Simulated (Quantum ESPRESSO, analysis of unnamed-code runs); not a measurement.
# Plane-wave cutoff and the sum of the two relaxation energies of the nitrogen vacancy in wurtzite AlN

## What is wanted

A nitrogen vacancy in wurtzite AlN relaxes to one structure in its neutral state and to another once it has lost an electron. The sum of the two relaxation energies sets the distance between the vertical transition energies up and down, and so matters for optical bands and for carrier capture.

A low plane-wave cutoff makes such a calculation cheaper. The question is whether the resulting error in this sum is proportional to the error of the total energy. If it is, a total energy at 422 eV is enough to predict the sum there.

## From the missing waves to a straight line

Let $\psi$ be an orbital of energy $\varepsilon$, solved with all plane waves up to the cutoff. In atomic units, add a wave $G$ from beyond it with amplitude $c_G$. Its row of the Schrödinger equation is

$$\langle G|H|\psi\rangle+\sum_{G'}\langle G|H|G'\rangle c_{G'}=\varepsilon' c_G .$$

Two approximations enter here. Among the missing waves only the kinetic energy $G^2/2$ is kept, and $\varepsilon'$ is replaced by $\varepsilon$. Then

$$c_G=-\frac{\langle G|H|\psi\rangle}{G^2/2-\varepsilon}.$$

Projecting the full equation on $\psi$ gives the lowering of the energy:

$$\varepsilon'-\varepsilon=\sum_G\langle\psi|H|G\rangle c_G=-\sum_G\frac{|\langle G|H|\psi\rangle|^2}{G^2/2-\varepsilon}.$$

With the potential held fixed, the sum over occupied orbitals is the tail $T$ by which the total energy lies too high. (For ultrasoft potentials, $H$ in the coupling becomes $H-\varepsilon S$, with $S$ the overlap operator.)

Since $\psi$ contains no wave beyond the cutoff, only the potential couples it to $G$. At large $G$ this coupling comes from the steep regions near the atoms:

$$\langle G|H|\psi\rangle=\Omega_c^{-1/2}\sum_a e^{-i\mathbf G\cdot\mathbf R_a}u_a(\mathbf G),$$

where $\Omega_c$ is the cell volume. In the square, the cross terms between atoms carry phases that largely average out. Replacing the sum over $G$ by $\Omega_c/(2\pi)^3\int 4\pi G^2\,dG$, and neglecting $\varepsilon$ beside $G^2/2$, leaves

$$T\simeq\sum_a\frac{1}{\pi^2}\int_{G_c}^{\infty}\overline{|u_a(G)|^2}\,dG ,$$

with the bar denoting the average over directions, summed over occupied orbitals. The tail is a sum over atoms and falls quickly as $u_a$ dies out.

For states A and B with relaxed structures $R_A$ and $R_B$, the wanted sum is

$$y=E_A(R_B)-E_A(R_A)+E_B(R_A)-E_B(R_B).$$

Each energy carries its own tail. Any part set by the state alone or by the structure alone cancels, and only the part that depends on both together survives. The decisive assumption is that this part is a fixed share of the whole tail at every cutoff. Then

$$y=y_\infty+b_y\,t,$$

where $t$ is the tail per atom. The energies below are counted from the 789 eV run, so $x=t-t_{789}$ and

$$y=a_y+b_y x,\qquad a_y=y_\infty+b_y t_{789}.$$

The intercept therefore belongs to 789 eV, not to a complete basis. The line also presumes that the cell and the two structures stay the same as the cutoff changes.

## Working the numbers

| quantity | symbol | value | unit | origin |
| --- | --- | --- | --- | --- |
| x at 422 eV (volume per atom 10.490 Å³) | $x_w$ | 31.97 | meV/atom | computed [1] |
| lowest cutoff | $E_1$ | 340 | eV | from the table |
| next cutoff among the rows | $E_2$ | 517 | eV | from the table |
| withheld cutoff | $E_w$ | 422 | eV | setting of the withheld run |
| y at the lowest cutoff | $y_1$ | 0.98140 | eV | computed [2] |
| y at the next one | $y_2$ | 0.88780 | eV | computed [2] |

[1] Computed: Quantum ESPRESSO 7.5, plane-wave DFT, PBE, GBRV 1.5 PBE potentials; relaxation of all atoms of a defect supercell at fixed charge in a uniform background.

[2] Computed: Quantum ESPRESSO 7.5, plane-wave DFT, PBE, GBRV 1.5 PBE potentials; single points on the straight line between two relaxed structures.

Rows of the fit: cutoff, volume per atom of the relaxed host, ground-state energy per atom x over that at 789 eV, and y = sum of the two relaxation energies (computed: Quantum ESPRESSO 7.5, plane-wave DFT, PBE, GBRV 1.5 PBE potentials; single points on the straight line between two relaxed structures):

| cutoff (eV) | Ω (Å³) | x (meV/atom) | y (eV) |
| --- | --- | --- | --- |
| 340 | 10.001 | 246.58 | 0.9814 |
| 517 | 10.661 | 3.26 | 0.8878 |
| 612 | 10.672 | 2.61 | 0.8857 |
| 789 | 10.668 | 0 | 0.8869 |

The line is fitted to these four rows by least squares. Setting the derivatives of $\sum(y-a_y-b_yx)^2$ with respect to $a_y$ and $b_y$ to zero gives $a_y=\overline y-b_y\overline x$ and $b_y=S_{xy}/S_{xx}$.

The means are the sums of the printed values divided by four:

$$\overline x=63.113\ \text{meV/atom},\qquad \overline y=0.91045\ \text{eV}.$$

The sums of squares and products of the deviations from these means are

$$S_{xx}=\sum(x-\overline x)^2=44890\ (\text{meV/atom})^2,$$

$$S_{xy}=\sum(x-\overline x)(y-\overline y)=17.36\ \text{eV}\cdot\text{meV/atom}.$$

The slope and intercept follow:

$$b_y=\frac{17.36}{44890}=3.867\times10^{-4}\ \text{eV per meV/atom},$$

$$a_y=0.91045-3.867\times10^{-4}\times63.113=0.88604\ \text{eV}.$$

At 422 eV only the energy error, $x_w=31.97$ meV/atom, is taken from the run:

$$y_w=0.88604+3.867\times10^{-4}\times31.97=0.89840\ \text{eV}.$$

For contrast, a straight interpolation in the cutoff itself, between 340 and 517 eV, ignores how fast the tail falls:

$$y_w^{\rm lin}=0.98140-0.09360\times\frac{82}{177}=0.93804\ \text{eV}.$$

Taken at its word, the fitted slope would keep $y$ within 0.005 eV as long as the energy error stays below

$$x_{\rm tol}=\frac{0.005}{3.867\times10^{-4}}=13\ \text{meV/atom}.$$

| step | symbol | value | unit |
| --- | --- | --- | --- |
| mean of x over the 4 rows | $\overline{x}$ | 63.113 | meV/atom |
| sum of squared deviations of x | $S_{xx}$ | 44890 | meV/atom² |
| mean of y over the rows | $\overline{y}$ | 0.91045 | eV |
| sum of products of the deviations of x and y | $S_{xy}$ | 17.36 | meV/atom eV |
| slope of y against x | $b_{y}$ | 3.867×10⁻⁴ | eV/meV/atom |
| intercept of y | $a_{y}$ | 0.88604 | eV |
| y at the withheld cutoff, line in x | $y_w$ | 0.89840 | eV |
| y at the withheld cutoff, linear in the cutoff | $y_w^{\rm lin}$ | 0.93804 | eV |
| error of the energy that keeps y within 0.005 eV | $x_{\rm tol}$ | 13 | meV/atom |

| quantity | by hand | reference | unit | hand value less reference |
| --- | --- | --- | --- | --- |
| y at the withheld cutoff: line in the energy error against its own runs | 0.89840 | 0.91725 (a) | eV | −0.019 |
| the same, linear in the cutoff | 0.93804 | 0.91725 (a) | eV | +0.021 |

(a) Full calculation, as in [2].

## Why the rule misses

The reference is the full calculation at 422 eV with the same functional and potentials, so the miss belongs to the rule alone. The line is 0.019 eV too low. That is large beside the rise it was meant to predict: it puts $y$ about 0.012 eV above the intercept, where the full calculation puts it about 0.031 eV above. The interpolation in the cutoff misses by slightly more in the other direction, and the small advantage of the line is no evidence for proportionality.

The four fitted rows could not have revealed this. Three of them lie close together near $x=0$, so the line is in effect drawn through their average and the 340 eV point. The withheld run is the first real test of its straightness.

The volumes point to a likely cause. The host cell was relaxed anew at each cutoff, and a stress evaluated with too few waves tends to make the cell too small. Measured as a fraction of the change between 789 and 340 eV, the 422 eV run retains

- about 13% of the energy error,
- about 27% of the volume deficit,
- about 32% of the rise in $y$.

The relaxation energies thus follow the volume much more closely than the total energy. A drift proportional to the volume deficit would leave a miss of only about 0.005 eV. This suggests that much of the failure comes through the lattice constant, though a common trend is not yet proof of cause. The full calculations also show the two relaxed structures roughly a tenth further apart at 340 eV than at 612 eV, so the line's presumption of unchanged structures fails together with that of an unchanged cell.

## Answer and recommendation

The error of the sum is not proportional to the error of the total energy over this range of cutoffs. The rule gives 0.898 eV at 422 eV, with a demonstrated error of about 0.02 eV. The tolerance of 13 meV/atom is too generous as well: a straight line from the 789 eV value to the full result at 422 eV gives a limit nearer 5 meV/atom.

For use, the group should take 0.887 eV, the value at 789 eV. The three rows from 517 eV upwards agree within about 0.002 eV, so 517 eV is already sufficient. That margin covers the cutoff only; the value still belongs to PBE and to a 72-site cell sampled at the zone centre.

To separate the effect of the lattice constant from that of the missing waves themselves, the relaxation energies should be recomputed at 340 and 422 eV with the host cell held at its 789 eV volume. If the rise of $y$ at low cutoff then largely disappears, the lattice constant was responsible.

## A neighbouring quantity

The same assumption can be made for the force constant for moving the atoms around the vacancy along the line between the two structures. Computed at several cutoffs with the cell and both structures held fixed, it would test the assumption of a fixed share directly, because neither a shrinking lattice nor a shift of the relaxed structures could then imitate a change in that share.

Measured cost of this study's runs, whether or not they are used above (Quantum ESPRESSO's pw.x), on shared hosts:

| run | level | formula | atoms | charge | k-mesh | cutoff | hardware | runs | wall time |
| --- | --- | --- | --- | --- | --- | --- | --- | --- | --- |
| cell relaxation | PBE | AlN | 4 | 0 | 8×8×4 | 421.8 eV | 4 MPI ranks of Intel Xeon Platinum 8488C (Sapphire Rapids) | 1 | 7.9 s |
| relaxation of atoms | PBE | Al36N35 | 71 | +1 | – | 421.8 eV | 4 MPI ranks of Intel Xeon Platinum 8488C (Sapphire Rapids) | 1 | 1.8 min |
| relaxation of atoms | PBE, spin-polarised | Al36N35 | 71 | 0 | – | 421.8 eV | 4 MPI ranks of Intel Xeon Platinum 8488C (Sapphire Rapids) | 1 | 4 min |
| SCF | PBE | Al36N35 | 71 | +1 | – | 421.8 eV | 4 MPI ranks of Intel Xeon Platinum 8488C (Sapphire Rapids) | 4 | 13 to 15 s each |
| SCF | PBE, spin-polarised | Al36N35 | 71 | 0 | – | 421.8 eV | 4 MPI ranks of Intel Xeon Platinum 8488C (Sapphire Rapids) | 4 | 23 to 31 s each |
| cell relaxation | PBE | AlN | 4 | 0 | 8×8×4 | 340.1 eV to 612.3 eV | 4 MPI ranks of Arm Neoverse V1 | 3 | 6.6 to 11 s each |
| relaxation of atoms | PBE | Al36N35 | 71 | +1 | – | 340.1 eV to 612.3 eV | 4 MPI ranks of Arm Neoverse V1 | 3 | 69 s to 4.1 min each |
| relaxation of atoms | PBE, spin-polarised | Al36N35 | 71 | 0 | – | 340.1 eV to 612.3 eV | 4 MPI ranks of Arm Neoverse V1 | 3 | 5.8 to 8.3 min each |
| SCF | PBE | Al36N35 | 71 | +1 | – | 340.1 eV to 612.3 eV | 4 MPI ranks of Arm Neoverse V1 | 13 | 9.8 to 30 s each |
| SCF | PBE, spin-polarised | Al36N35 | 71 | 0 | – | 340.1 eV to 612.3 eV | 4 MPI ranks of Arm Neoverse V1 | 13 | 17 to 76 s each |
| cell relaxation | PBE | AlN | 4 | 0 | 8×8×4 | 789.1 eV | 4 MPI ranks of Arm Neoverse V2 | 1 | 13 s |
| relaxation of atoms | PBE | Al36N35 | 71 | +1 | – | 789.1 eV | 4 MPI ranks of Arm Neoverse V2 | 1 | 5.3 min |
| relaxation of atoms | PBE, spin-polarised | Al36N35 | 71 | 0 | – | 789.1 eV | 4 MPI ranks of Arm Neoverse V2 | 1 | 11 min |
| SCF | PBE | Al36N35 | 71 | +1 | – | 789.1 eV | 4 MPI ranks of Arm Neoverse V2 | 4 | 33 to 37 s each |
| SCF | PBE, spin-polarised | Al36N35 | 71 | 0 | – | 789.1 eV | 4 MPI ranks of Arm Neoverse V2 | 4 | 62 to 97 s each |

[Starting structures of one or more of these runs were taken from the Materials Project.]
